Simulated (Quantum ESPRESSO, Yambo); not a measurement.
# Excitons of PbSe (Clausthalite): kernels and approximations, part 3 of 3

Aim: the absorption spectrum of PbSe (Clausthalite) with electron-hole interaction, and what each part of the kernel does.

Quantum ESPRESSO 7.5 and Yambo 5.3.0; PBE and many-body steps on it, plane waves. Known limits of the many-body steps: not at the basis limit; model gap, bands may invert with spin-orbit coupling; mesh may overstate the screening; no spin-orbit coupling; coarse k mesh; bindings not settled in the k mesh.

So far. Step 10 (Finite momentum (q 3)): The lowest state lies at 2.258 eV.

### 12. Bands beyond the database

Level of this step: Bethe-Salpeter equation on PBE with a scissors shift, plane waves, norm-conserving pseudopotentials (Yambo).

bse10.in reads:

```
optics
bss
bse
em1s
dipoles
rim_cut
RandQpts= 1000000
RandGvec= 1 RL
Chimod= "HARTREE"
BSKmod= "SEX"
BSEmod= "resonant"
BSSmod= "d"
BSENGexx= 30 Ry
BSENGBlk= 6 Ry
% BSEQptR
 1 | 1 |
%
% BSEBands
 23 | 224 |
%
% BEnRange
 0 | 3 | eV
%
% BDmRange
 0.1 | 0.1 | eV
%
BEnSteps= 61
% BLongDir
 1 | 0 | 0 |
%
% BndsRnXs
 1 | 107 |
%
NGsBlkXs= 6 Ry
% LongDrXs
 1 | 1 | 1 |
%
% KfnQP_E
 0.101 | 1.0 | 1.0 |
%
WRbsWF
```

Started as:

```sh
OMP_NUM_THREADS=1 mpirun -n 8 yambo -F bse10.in -J bse10,bse3_W -C bse10 > bse10.log
```

What it wrote:

```text
 Yambo, version 5.3.0

 [02] CORE Variables Setup
 =========================

  [... cell, symmetries and grids as in the set-up ...]

  [02.05] Energies & Occupations
  ==============================

  [X] === General ===
  [X] Electronic Temperature                        :  0.000000  0.000000 [eV K]
  [X] Bosonic    Temperature                        :  0.000000  0.000000 [eV K]
  [X] Finite Temperature mode                       : no
  [X] El. density                                   :  0.80221E+24 [cm-3]
  [X] Fermi Level                                   :  10.89615 [eV]

  [X] === Gaps and Widths ===
  [X] Conduction Band Min                           :  0.297510 [eV]
  [X] Valence Band Max                              :  0.000000 [eV]
  [X] Filled Bands                                  :  23
  [X] Empty Bands                                   :   24  204
  [X] Direct Gap                                    :  0.297510 [eV]
  [X] Direct Gap localized at k                     :  3
  [X] Indirect Gap                                  :  0.297510 [eV]
  [X] Indirect Gap between kpts                     :  3  3
  [X] Last valence band width                       :  3.231584 [eV]
  [X] 1st conduction band width                     :  4.417137 [eV]

 [03] Transferred momenta grid and indexing
 ==========================================

 IBZ Q-points                                      :   8
 BZ  Q-points                                      :   64

 K/Q-points units:
 rlu = crystal or reduced units; cc = cartesian coordinates; iku = interal k-units

 Q [1]          [rlu]:  0.000000  0.000000  0.000000
 Q [2]          [rlu]: -0.51579E-17 -0.51579E-17  0.25000
 Q [3]          [rlu]:  0.10316E-16  0.10316E-16 -0.50000
[...]
[K+QP] El. density                                :  0.80221E+24 [cm-3]
  [K+QP] Fermi Level                                :  0.000000 [eV]

  [K+QP] === Gaps and Widths ===
  [K+QP] Conduction Band Min                        :  0.398510 [eV]
  [K+QP] Valence Band Max                           :  0.000000 [eV]
  [K+QP] Filled Bands                               :  23
  [K+QP] Empty Bands                                :   24  204
  [K+QP] Direct Gap                                 :  0.398510 [eV]
  [K+QP] Direct Gap localized at k                  :  3
  [K+QP] Indirect Gap                               :  0.398510 [eV]
  [K+QP] Indirect Gap between kpts                  :  3  3
  [K+QP] Last valence band width                    :  3.231584 [eV]
  [K+QP] 1st conduction band width                  :  4.417137 [eV]

  [coarse-grid] Minimum Bare Gap        [ev]:  0.297510
  [coarse-grid] Minimum Gap Correction  [ev]:  0.101000

  Eqp @ K [1]
  -207.6005 -147.0788 -147.0788 -147.0788 -139.7441  -81.4321  -81.4321  -81.4321
  -47.24929 -47.24929 -47.24736 -47.24736 -47.24736 -16.84039 -16.84039 -16.84039
  -16.83650 -16.83650 -13.59457  -6.30763  -1.87707  -1.87707  -1.87707   4.81565
[...]
Eqp @ K [2]
[...]
Eqp @ K [3]
[...]
Eqp @ K [4]
[...]
Eqp @ K [5]
[...]
[... 2 further k-points ...]
  Eqp @ K [8]
[...]
13.71098  16.03076  16.63157  17.68174  18.30329  18.30329  20.07764  20.34693
   21.20947  21.50110  21.50110  23.09372  23.09372  23.43541  25.71819  25.71819

 [06] Dipoles
 ============

  [06.01] Setup: observables and procedures
  =========================================

  [WARNING] [r,Vnl^pseudo] included in position and velocity dipoles.

  [WARNING] In case H contains other non local terms, these are neglected

 [07] Static Dielectric Matrix
 =============================

 [RD./bse3_W//ndb.em1s_fragment_2]-----------------------------------------------

[ERROR] STOP signal received while in[08.01.03] Loading Dipoles @q1
[ERROR] [DIP] Header not correct or missing while reading dipoles
```

The run stopped with an error.

The program's words: [ERROR] STOP signal received while in[08.01.03] Loading Dipoles @q1 [ERROR] [DIP] Header not correct or missing while reading dipoles

The fault put into this input: bands beyond the database.

### 13. Empty states on the mesh, 6×6×6 mesh, 69 bands

This step: Quantum ESPRESSO 7.5; DFT, PBE, plane waves, norm-conserving pseudopotentials.

pw.in reads:

```
&control
  calculation = 'nscf'
  prefix = 'x'
  outdir = 'o'
  pseudo_dir = 'pseudo'
/
&system
  ibrav = 0
  nat = 2
  ntyp = 2
  ecutwfc = 104.0
  nbnd = 69
  force_symmorphic = .true.
/
&electrons
  conv_thr = 1e-9
  electron_maxstep = 80
  diago_full_acc = .true.
  diago_thr_init = 5e-6
/
ATOMIC_SPECIES
  Pb 207.2 Pb.upf
  Se 78.971 Se.upf
CELL_PARAMETERS angstrom
  -0.0000000000 3.0606500000 3.0606500000
  3.0606500000 -0.0000000000 3.0606500000
  3.0606500000 3.0606500000 -0.0000000000
ATOMIC_POSITIONS crystal
  Pb 0.0000000000 0.0000000000 0.0000000000
  Se 0.5000000000 0.5000000000 0.5000000000
K_POINTS automatic
  6 6 6 0 0 0
```

Started as:

```sh
OMP_NUM_THREADS=1 mpirun -n 8 pw.x -nk 4 -in pw.in > pw.out
```

What it wrote:

```text
[banner, memory and clock lines left out]
Program PWSCF v.7.5 starts

     Atomic positions and unit cell read from directory:
     o/x.save/

     Message from routine setup:
     using ibrav=0 with symmetry is DISCOURAGED, use correct ibrav instead

     bravais-lattice index     =            0
     lattice parameter (alat)  =       8.1795  a.u.
     unit-cell volume          =     386.9614 (a.u.)^3
     number of atoms/cell      =            2
     number of atomic types    =            2
     number of electrons       =        46.00
[...]
48.9618  48.9618  49.1892  50.4454  50.4454

          k = 0.2357 0.2357-0.2357 (  6952 PWs)   bands (ev):

  -196.7043-136.1826-136.1826-136.1826-128.8480 -70.5360 -70.5359 -70.5359
[...]
38.4389  39.6057  39.6057  39.9908  41.5032  43.3047  43.3047  44.4345
    44.4345  45.5453  46.8553  47.3416  47.3416  49.4257  49.4257  49.5554
    51.3439  51.3439  52.1486  52.5814  52.5814

          k =-0.3536-0.3536 0.3536 (  6934 PWs)   bands (ev):

     [... further k-points ...]

     highest occupied, lowest unoccupied level (ev):    10.8961   11.1937

     XML data file, pseudopotentials, collected wavefunctions
```

Wall time 9.7 s (8 MPI ranks); peak memory 0.56 GiB; 77 s of CPU time.

Numbers from this step:

| Property | Result |
| --- | --- |
| gap | 0.2975 eV |
| k of the valence top | 0, 0, -0.5 |
| k of the conduction bottom | 0, 0, -0.5 |
| least direct gap | 0.2975 eV |
| k points computed | 16 |
| lowest point of the top converged band, above the valence top | 39.02 eV |

On this mesh the gap is 0.298 eV.

### 14. Conversion and set-up

This step: Yambo 5.3.0; conversion and set-up on PBE, plane waves, norm-conserving pseudopotentials.

Started as:

```sh
(cd o/x.save; p2y > p2y.log; mv SAVE ../..); yambo > setup.log
```

What it wrote:

```text
 Yambo, version 5.3.0

 [02] CORE Variables Setup
 =========================

  [02.01] Unit cells
  ==================

  Cell kind             :  FCC
  Atoms in the cell     :  Pb  Se
  number of Pb atoms    :  1
  number of Se atoms    :  1

  List of atomic masses
  Mass of Pb    :  207.2000
  Mass of Se    :  78.97100

  List of atomic coordinates    : [cc]
  Pb1       :  0.000000  0.000000  0.000000  order 1
  Se1       :  5.783790  5.783790  5.783790  order 2

  Alat factors          :  5.783790  5.783790  5.783790 [a.u.]
  Direct lattice volume :  386.9614 [a.u.]
[...]
Q [ 1]         [rlu]:  0.000000  0.000000  0.000000
 Q [ 2]         [rlu]:  0.89685E-17 -0.18787E-16  0.16667
 Q [ 3]         [rlu]:  0.17937E-16 -0.37574E-16  0.33333
[...]
Q [ 8]         [rlu]:  0.10316E-16  0.16667     -0.33333
 Q [ 9]         [rlu]:  0.98185E-17  0.16667     -0.16667
 Q [10]         [rlu]:  0.12405E-16  0.33333      0.33333
     [... 4 further rows ...]
 Q [15]         [rlu]:  0.166667  0.333333 -0.333333
 Q [16]         [rlu]:  0.166667 -0.500000 -0.333333

  [03.01] X indexes
  =================

   [03.01.01] Sigma indexes
   ========================

 [06] Game Over & Game summary
```

### 15. k mesh (6×6×6)

This step: Bethe-Salpeter equation on PBE with a scissors shift, plane waves, norm-conserving pseudopotentials.

bse12.in, as its differences from bse10.in of step 12:

```diff
@@ -13,3 +13,3 @@
 BSENGexx= 30 Ry
-BSENGBlk= 6 Ry
+BSENGBlk= 4 Ry
 % BSEQptR
@@ -18,3 +18,3 @@
 % BSEBands
- 23 | 224 |
+ 21 | 29 |
 %
@@ -31,5 +31,5 @@
 % BndsRnXs
- 1 | 107 |
+ 1 | 69 |
 %
-NGsBlkXs= 6 Ry
+NGsBlkXs= 4 Ry
 % LongDrXs
```

Started as:

```sh
OMP_NUM_THREADS=1 mpirun -n 8 yambo -F bse12.in -J bse12 -C bse12 > bse12.log
```

What it wrote:

```text
 Yambo, version 5.3.0

 [02] CORE Variables Setup
 =========================

  [... cell, symmetries and grids as in the set-up ...]

  [02.05] Energies & Occupations
  ==============================

  [X] === General ===
  [X] Electronic Temperature                        :  0.000000  0.000000 [eV K]
  [X] Bosonic    Temperature                        :  0.000000  0.000000 [eV K]
  [X] Finite Temperature mode                       : no
  [X] El. density                                   :  0.80221E+24 [cm-3]
[...]
==========================================================

   [BSE] Exchange components :  1139
   [BSE] Correlation components :    65   385

    [08.01.05.01] Screened interaction header I/O
    =============================================

    [08.01.05.02] Main kernel loop
    ==============================

    [08.01.05.03] Wave-Function Phases
    ==================================

    [BSE] WF phases found       :  63.45486 [o/o]

   [08.01.06] BSE solver(s) @q1
   ============================

   [SLK-Digonalization]  Pools        :  2
   [SLK-Digonalization]  BLACS grid   :  2  2

   [08.01.07] Diago Solver @q1
   ===========================

 [11] Game Over & Game summary
```

Numbers from this step:

* transitions in the window: 3888
* direct gap of the transition levels: 0.3985 eV
* lowest state: 0.3695 eV
* first strong exciton (over a fiftieth of the strongest listed): 0.3704 eV
* binding of the lowest state below the direct gap: 0.02897 eV
* Coulomb term of one mesh cell: 0.04902 eV

The binding is 0.59 times the screened Coulomb term of one mesh cell (0.05 eV), so it is not shown settled.

The lowest state lies at 0.370 eV, 0.029 eV under the direct gap.

### 16. The runs together

```csv
run,mesh,transitions,broadening (eV),direct gap (eV),lowest state (eV),binding (eV),mesh cell's term (eV),tallest peak (eV),height
excitons,4×4×4,1152,0.1,0.399,0.398,0.001,0.032,0.40,143
levels from G0W0,4×4×4,1152,0.1,0.399,0.398,0.001,0.032,0.40,142
triplet (no exchange term),4×4×4,1152,0.1,0.399,0.370,0.028,0.032,-,-
beyond Tamm-Dancoff,4×4×4,1152,0.1,0.399,0.396,0.002,0.032,0.40,131
finite momentum (q 2),4×4×4,1152,0.1,-,1.441,-,-,2.50,12.6
finite momentum (q 3),4×4×4,1152,0.1,-,2.258,-,-,-,-
RPA with local fields (no direct term),4×4×4,1152,0.1,0.399,-,-,-,0.40,128
k mesh (6×6×6),6×6×6,3888,0.1,0.399,0.370,0.029,0.049,2.50,67.1
```

### 17. What came out

- excitons: lowest state 0.398 eV (not settled in the k mesh)
- levels from G0W0: lowest state 0.398 eV (not settled in the k mesh)
- triplet (no exchange term): lowest state 0.370 eV (not settled in the k mesh)
- beyond Tamm-Dancoff: lowest state 0.396 eV (not settled in the k mesh)
- finite momentum (q 2): lowest state 1.441 eV (not settled in the k mesh)
- finite momentum (q 3): lowest state 2.258 eV (not settled in the k mesh)
- RPA with local fields (no direct term): tallest peak 0.4 eV
- k mesh (6×6×6): lowest state 0.370 eV (not settled in the k mesh)

What this shows: On the 4×4×4 mesh the lowest exciton lies at 0.398 eV, 0.001 eV below the direct gap; one cell of the mesh carries a screened Coulomb term of 0.03 eV, so this binding is not shown settled. Levels from G0W0, against «excitons (4×4×4)»: the lowest state stays within 0.01 eV (keys changed: BEnSteps, BEnRange and KfnQP_E). Triplet (no exchange term), against «excitons (4×4×4)»: the lowest state moves by −0.027 eV (keys changed: BSENGexx, BEnSteps and BEnRange). Triplets are dark. Beyond Tamm-Dancoff, against «excitons (4×4×4)»: the lowest state stays within 0.01 eV (keys changed: BSEmod, BEnSteps and BEnRange). Finite momentum (q 2), against «excitons (4×4×4)»: the lowest state moves by +1.044 eV (keys changed: BSEQptR, BEnSteps and BEnRange). Finite momentum (q 3), against «excitons (4×4×4)»: the lowest state moves by +1.860 eV (keys changed: BSEQptR, BEnSteps and BEnRange). RPA with local fields (no direct term), against «excitons (4×4×4)»: the tallest peak stays (keys changed: BSKmod, BSSmod and BSHayTrs). k mesh (6×6×6), against «excitons (4×4×4)»: the lowest state moves by −0.028 eV (keys changed: BndsRnXs, NGsBlkXs, BSENGBlk, BEnSteps, BEnRange and the mesh). A rigid shift treats all transitions alike. In the G0W0 table the openings from the upper filled bands to the empty bands at the same k run from +0.10 to +0.87 eV (median +0.50), where the shift is +0.10 eV, so peaks stand off by such differences. Lines within a few meV of each other can be one level split by numerical noise, or distinct levels. Screening is static and electronic alone, and only transitions inside the band window count. Where an edge is built on 6p states of lead, bismuth or thallium, scalar-relativistic gaps usually stand too wide, by a few tenths to over one eV. The RPA ε∞ on this mesh reaches over 25; with a narrow direct gap a coarse mesh can overstate it, and the correction is then too small. The many-body steps are scalar-relativistic: spin-orbit coupling is not in them.

[Paths, hosts, dates, memory and timing lines, banners, echoed tables and standing remarks are left out of the program output.]

[Logs are printed without paths, hosts, clocks, repeated set-up lines and the standing remarks that a program may print on its own settings, such as how far it seeks lower states.]

[Runs of the session that timed out or met a known fault of the program may be left out.]

[Hosts, paths, dates, database ids (printed as entryN), source tags and the programs' standing remarks are cut or masked in the printed files.]
